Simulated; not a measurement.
# As_S (−1) in a 28-atom cell of CaLa2S4 (I-42d), part 2 of 2

How does the lattice of CaLa2S4 (I-42d) respond to As_S at charge −1, and which states lie at the filling edge? The model is a cell of 28 host atoms with 1 S taken out and 1 As put in.

Plane-wave PAW DFT, PBEsol; relaxation and single points of a defect supercell at fixed charge in a uniform background.

So far: Set-up; Relaxation, PBEsol.

**3. Single point**

Level of this step: plane-wave PAW DFT, PBEsol; single point of a charged defect supercell on the structure relaxed with PBEsol; PAW set soft_1.

This run also reports how far each state near the gap is spread.

qm1.point/input.yaml

```yaml
crystal:
  checkpoint: "../qm1.relax.run"
  host: checkpoint
total_charge: -1
basis:
  ecutwfc: 420
  xc_grid: 2
hamiltonian:
  xc: pbesol
  pseudopotentials: { kind: paw, paw: { folder: soft_1 }, xc_functional: pbe }
kpoints:
  mp_grid: { grid: [2, 2, 2], shift: [0.5, 0.5, 0.5] }
scf:
  occupations: { method: fixed }
  max_iter: 60
output:
  forces: true
  eigenvalues: true
  charged_corrections:
    epsilon: [7.84, 7.84, 7.91]
    static_epsilon: [19.33, 19.33, 21.07]
    defect_position: [0.822549, 0.574633, 0.550557]
  eigenstates: { localisation: true }
  populations: true
  band_densities: [{ bands: [v1, v1] }, { bands: [c1, c1] }]
  write_density: true
  write_potential: true
  volumetric_format: npy
checkpoint:
  read: "../qm1.relax.run"
  write: "../qm1.point.run"
  compress: false
  write_wavefunctions: false
  write_every: 100000
```

Run with:

```console
$ dft run input.yaml --threads 4 --pin off --max-ram 15073MiB --backend cpu --events-out ev --progress --plain --runs-dir out
```

Numbers of over 12 decimals in the logs are rounded to 6 here.

The program printed:

```text
[...]
crystal.checkpoint: the structure is that of <dir>, a `relax` run, at its step 4: its result, under pbesol at a charge of -1 e; 28 atoms read, 0 with a starting moment; crystal.structure_sha256 for this input is
La: projections on atomic orbitals take those of the free atom [Kr 4d10] 4f0 5s2 5p6 5d1 6s2, of charge +0.00 (hamiltonian.pseudopotentials.projection_atoms); the dataset's partial waves leave at most 1.9e-5 of an orbital's norm unspanned inside its sphere
[...]
Crystal: 28 atoms, lattice volume = 627.768 Å³
Basis set: ecut = 420 eV, 12245 PW (Γ), exchange–correlation on 120×120×120 points (8 copies of the dense FFT grid, shifted against one another)
Bands: 145, of which v1, the nominal top of the filled ones, is band 117 counted from 1 (116 counted from 0)
Symmetry: 1 space group operations
[...]
k-points: 4 of 8 (time reversal used)
[...]
Stability of the state it starts from, as read at its close in the unpolarized treatment: not read negative (Ritz values of 1 − χ₀K, real part plus size of imaginary part, from 1.1 to 2.3, by its mixing steps under no symmetry)
[...]
SCF iter   1: F=—  HF=-74603.298514 eV  |F-HF|=—  |Δ(HF+E_count)|=         —  Δρ=2.25e-6  dr2=2.25e-8  ethr=3.03e-11  ⟨swp⟩=3.0  Hψ=1452  notcnv=0
[...]
SCF iter   2: F=-74603.298514 eV  HF=-74603.298514 eV  |F-HF|=5.18e-9  |Δ(HF+E_count)|=   7.44e-9  Δρ=1.40e-6  dr2=8.45e-9  ethr=9.60e-12  ⟨swp⟩=9.5  Hψ=3674  notcnv=0
SCF 1 converged in 2 iterations: F = -74603.298514 eV  dr2 = 8.45e-9
[...]
SCF converged after 2 iterations
Free energy (F): -74603.298514 eV
[...]
Internal energy: -74603.298514 eV  (E = F + TS)
E sigma→0 (E₀):  -74603.298514 eV
Fermi energy:    9.571139 eV
[...]
--- Forces (eV/Å), atoms counted from 1 ---
  atom   1  Ca    -0.00422451    -0.00361516     0.00299810
  atom   2  Ca     0.00533755    -0.00116525     0.00626517
  atom   3  Ca    -0.00577936     0.00049359    -0.00757168
  [... 2 atoms left out ...]
  atom   6  La     0.00785546    -0.00204088    -0.00231089
  [... 1 atom left out ...]
  atom   8  La     0.00025223    -0.00218133    -0.00841326
  atom   9  La    -0.00700301    -0.00126570    -0.00552357
  [... 2 atoms left out ...]
  atom  12  La    -0.00459336     0.00570558    -0.00741151
  [... 3 atoms left out ...]
  atom  16  As     0.00046268    -0.00000104     0.00162214
  [... 1 atom left out ...]
  atom  18  S      0.00173374     0.00136614     0.00925679
  atom  19  S     -0.00233436    -0.00274664    -0.00229283
  [... 6 atoms left out ...]
  atom  26  S     -0.00169775    -0.00583650     0.00562936
  [... 2 atoms left out ...]
  max |Σ_I F_I| component: 4.61e-5 eV/Å
[...]
F Makov-Payne    = n/a  (the rows are of the electrons' constant alone; dft place-levels tells what screens the charge)
[...]
--- Band table (eV) ---
[...]
[... further k-points left out ...]
--- Löwdin populations: 28 sites ---
  site symbol       q [e]
     0     Ca      8.3812
     1     Ca      8.3768
     2     Ca      8.3760
  [... 2 atoms left out ...]
     5     La     10.8098
  [... 1 atom left out ...]
     7     La     10.7999
     8     La     10.7914
  [... 2 atoms left out ...]
    11     La     10.8014
  [... 3 atoms left out ...]
    15     As     15.6112
  [... 1 atom left out ...]
    17      S      6.4609
    18      S      6.4498
  [... 6 atoms left out ...]
    25      S      6.4412
  [... 2 atoms left out ...]
  spilling = 0.007088 (of n_electrons = 234.000000)
--- Band densities, each state counted as filled ---
  window                                       electrons  max residual (eV)  cut levels
  bands: [v1, v1]                               2.000000             3.5e-9           0
  bands: [c1, c1]                               2.000000             5.2e-5           0
```

Elapsed: 6.2 s, on 4 threads of Intel Xeon 6975P-C (Granite Rapids), shared host; peak memory 1.9 GiB; 23 s of CPU time.

From eigenstates.tsv, first k-point; energies on the run's zero. The participation number counts the atoms that a state is spread over, of 28; bands count from 0.

```csv
spin,band,energy (eV),occupation,participation,largest share on,share
both,111,8.521,2.00,16.4,S25,0.11
both,112,8.535,2.00,18.5,S27,0.09
both,113,8.647,2.00,15.0,S23,0.11
both,114,9.140,2.00,5.0,As16,0.42
both,115,9.391,2.00,4.7,As16,0.43
both,116,9.543,2.00,4.4,As16,0.45
both,117,11.323,0.00,18.5,La11,0.09
both,118,11.450,0.00,19.1,La7,0.10
both,119,11.562,0.00,15.9,La11,0.13
both,120,11.587,0.00,17.9,La5,0.11
both,121,11.619,0.00,17.2,La11,0.11
```

Under PBEsol at the first k-point of a 2×2×2 shifted mesh, the highest filled state is spread over 4 of 28 atoms, and the lowest empty one, 1.78 eV above it, is spread over 18 of 28 atoms.

Löwdin populations of the atoms near the centre, and their excess over far atoms of the same element, which can also hold differences between inequivalent host sites (the log counts sites from 0):

```csv
atom,distance from the centre (Å),electrons,excess
As16,0.06,15.611,-
Ca2,2.87,8.377,-0.004
La8,2.88,10.800,0.030
La6,2.88,10.810,0.040
La12,3.02,10.801,0.031
Ca3,3.07,8.376,-0.005
La9,3.07,10.791,0.021
S18,3.28,6.461,-0.006
```

Smooth density of the highest filled band in the bc plane at fractional x = 0.823, through the centre, with atoms of La and As and S within 0.45 Å of it.

Ten even steps from '_' (-0.01 Å⁻³) to '@' (0.21 Å⁻³), each cell a mean:
```
________________________________________________
________________________________________________
____________________________..__________________
..__________________________........____________
......________________________________________..
--::..____________________........______..__..--
--::....________________....----::..__..::..__--
::......____....________..::++++--..____::--....
____________....________..::**%%**::..__..::::__
__________....__....::::....--%%##--..____....__
__________....__..--==**==____==++--..__________
________________..--++@@%%::..::--::..__________
________________..::==%%@@##--........__________
________________....--++**++::..________________
__________________....::--::..__________________
____________________........____________________
________________________________________________
________________________________________________
________________________________________________
________________________________________________
________________________________________________
________________________________________________
________________________________________________
________________________________________________
```
Columns run along b (8.5 Å), rows up along c (8.6 Å). Atoms in or near the plane, at fractional coordinates: La at (0.25, 0.63), As at (0.58, 0.54), S at (0.93, 0.70).

Smooth density of the lowest empty band in the bc plane at fractional x = 0.823, through the centre, with atoms of La and As and S within 0.45 Å of it.

Ten steps, logarithmic in the rise over the least value, from '_' (0.03 × 1e-2 Å⁻³) to '@' (2.17 × 1e-2 Å⁻³), each cell a mean:
```
::..::::----::__::==========**##**==--==++++++==
::....::--------::::....::--**##**++++++++++==--
____..::--========::::--++**########**++++====::
__..::--==++++++====++**##%%%%%%%%##**++++==--::
::::--==++++++++++++**##%%%%########++++==++++==
------++**##********######**==++****==--==++**++
------++##############****++--==++++--__::==----
==----==**%%%%%%%%##****++==--======::..--==--==
++++++****@@@@%%******++==--======--..::==++====
++**##%%%%%%@@##========------==--....--==----==
**####%%%%######++------::--::--::__::====----++
################++==::::--------::::==++**==++##
%%####**********++--::::--==++======++##%%####%%
%%****++++++++++==--....::========++**##@@%%%%@@
**++====++++++==--::____..--======++**##%%%%%%%%
::....::======--::..____..--========++++####**==
--------..::----::......::========--==**%%%%##++
++++++++--::------::....--==++==--::--**%%%%##**
++++++++++========--::..::======--::--++**##**++
++++++**++++++++++==--::__::------::--==++++++==
--==++++++++++++++++==--....------------====----
::--==++++++++++****++==----======--::::----::__
..::==========++++**++++====++++++==::::--==--..
::::----==------++++++++==++******==::::==++++==
```
Columns run along b (8.5 Å), rows up along c (8.6 Å). Atoms in or near the plane, at fractional coordinates: La at (0.25, 0.63), As at (0.58, 0.54), S at (0.93, 0.70).

Electrostatic potential energy in the bc plane at fractional x = 0.823, through the centre, with atoms of La and As and S within 0.45 Å of it. With pseudopotentials it is smooth inside the atoms' cores, unlike the true potential.

Ten even steps from '_' (-30 eV) to '@' (13 eV), each cell a mean:
```
@@@@@@@@@@@@%%####%%@@@@%%##++==++##%%@@@@@@@@@@
@@@@@@@@@@@@%%####%%@@%%##==..__::++##@@@@@@@@@@
@@@@@@@@@@@@@@%%%%@@@@%%##--______==##@@@@@@@@@@
@@@@@@@@@@@@@@@@@@@@@@%%##--____..==##@@@@@@@@@@
@@@@@@@@@@@@@@@@@@@@@@@@%%**--::--**%%@@%%##**##
**@@@@@@%%######%%@@@@@@@@%%##**##%%@@%%**..__..
--%%@@%%++--::==**%%@@@@@@@@%%%%%%@@@@%%--__..__
==%%%%**::______==##@@@@@@%%%%%%@@@@@@%%--______
##%%%%++____..__::##%%%%**++++**%%@@@@@@**::..::
@@@@%%**..______--##%%##**%%@@****@@@@@@@@%%##%%
@@@@%%##==....::**%%%%**##@@@@%%**%%@@@@@@@@@@@@
@@@@@@%%##**++**%%@@@@****@@@@##**%%@@%%####%%%%
%%@@@@@@%%%%%%%%@@@@@@%%******++##@@%%**====++##
%%@@@@@@@@@@@@@@@@@@@@@@%%####%%@@%%##--..__::++
%%@@@@@@@@@@@@@@@@@@@@@@@@@@@@@@@@%%**::______==
%%@@@@%%##%%@@@@@@@@@@@@@@@@@@@@@@%%**::____..++
%%@@%%##**##@@@@@@@@@@@@@@@@@@@@@@@@##++--::==**
@@@@@@%%##%%@@@@@@@@@@@@@@@@@@@@@@@@%%##****##%%
@@@@@@@@%%%%@@@@@@@@@@@@@@@@@@@@@@@@@@@@%%%%%%@@
@@@@@@@@@@@@@@@@@@@@@@@@@@@@@@@@@@@@@@@@@@@@@@@@
@@@@@@@@@@@@@@@@@@@@@@@@@@@@@@@@@@@@@@@@@@@@@@@@
@@@@@@@@@@@@@@@@@@@@@@@@@@@@@@@@@@@@@@@@@@@@@@@@
@@@@@@@@@@@@@@@@@@@@@@@@@@@@@@@@@@@@@@@@@@@@@@@@
@@@@@@@@@@@@%%%%%%@@@@@@@@%%%%##%%%%@@@@@@@@@@@@
```
Columns run along b (8.5 Å; values clipped at the 3rd and 97th percentile), rows up along c (8.6 Å). Atoms in or near the plane, at fractional coordinates: La at (0.25, 0.63), As at (0.58, 0.54), S at (0.93, 0.70).

**4. A series in k-mesh**

qm1.s0/input.yaml

```yaml
crystal:
  checkpoint: "../qm1.relax.run"
  host: checkpoint
total_charge: -1
basis:
  ecutwfc: 420
  xc_grid: 2
hamiltonian:
  xc: pbesol
  pseudopotentials: { kind: paw, paw: { folder: soft_1 }, xc_functional: pbe }
kpoints:
  mp_grid: { grid: [1, 1, 1] }
scf:
  occupations: { method: fermi_dirac, width: 0.01 }
  max_iter: 60
output:
  forces: true
  eigenvalues: true
  charged_corrections:
    epsilon: [7.84, 7.84, 7.91]
    static_epsilon: [19.33, 19.33, 21.07]
    defect_position: [0.822549, 0.574633, 0.550557]
checkpoint:
  read: "../qm1.relax.run"
  write: "../qm1.s0.run"
  compress: false
  write_wavefunctions: false
  write_every: 100000
```

Single points on the same structure, on Intel Xeon 6975P-C (Granite Rapids), shared host:

```csv
setting,threads,energy less the last (eV),largest force (eV/Å),SCF cycles,time,peak memory (GiB)
1x1x1 Gamma,4,3.6328,0.316,7,1.9 s,0.73
1x1x1 quarter point,4,-0.0658,0.069,6,3.2 s,0.93
1x1x1 zone corner,4,-2.9656,0.241,7,2 s,0.93
2x2x2 Gamma,4,0.0709,0.034,5,8 s,2.4
3x3x3 Gamma,4,0.0000,0.021,5,25 s,2.5
```

From the caveats of place-levels on the PBEsol run of this state at a 2×2×2 shifted mesh, each cut to its opening words:

- charge −1: it parts from the run at its places by a charge that spreads by about 1.6 Å along one vector (1.5 Å or more is wide), by its potential at epsilon [7.84, 7.84, [...]

**5. What came out**

```
charge                                                                 : −1
total moment                                                           : none, the run has no spin polarisation
energy gained in the first finished relaxation of this state as set up : 0.11 eV, from the randomly displaced start
largest displacement from the ideal sites                              : 0.06 Å
neighbours of As16                                                     : La 2.90, Ca 2.90, La 2.94, La 2.99, Ca 3.01, La 3.05 Å
move of As16 off its site                                              : 0.06 Å
highest filled state at the first k-point                              : spread over 4 of 28 atoms
lowest empty state at the first k-point                                : 1.78 eV above it, spread over 18 of 28 atoms
```

What this shows: At charge −1 the cell relaxes by 0.11 eV from its start (a figure that depends in part on that start) in its first finished relaxation; after the last one (PBEsol) atoms stand up to 0.06 Å from the ideal sites; at the first k-point the highest filled state is spread over 4 of 28 atoms and the lowest empty one lies 1.78 eV above it. place-levels (PBEsol) holds charge −1 at 0 μB, and puts (0/−1) at 0.72 eV above the valence top, with a gap of 1.93 eV. The energy fell by 0.112 eV from the randomly displaced start; against the sites as typed, As16 ends farthest off, by 0.06 Å, once the mean shift is taken out. Against a neutral run at the same places, place-levels reads the difference in charge as wide (1.60 Å where it is widest against the cell, wide from 1.48 Å); the carrier so read can be that of either run. Limits: the images are only 8.5 Å apart; PBEsol makes the gap too small and tends to spread out bound carriers; spin–orbit coupling, which can matter with heavy atoms, is left out.

[Logs are printed without paths, hosts, clocks, repeated set-up lines and the standing remarks that a program may print on its own settings, such as how far it seeks lower states.]

[Hosts, paths, dates, database ids (printed as entryN), source tags and the programs' standing remarks are cut or masked in the printed files.]

[A defect's name tells the site on which it was built; relaxed atoms can leave that site.]

[For some hosts the program warned that the k-mesh of the response run may be too coarse for force constants and the static dielectric constant; such warnings are not shown here.]
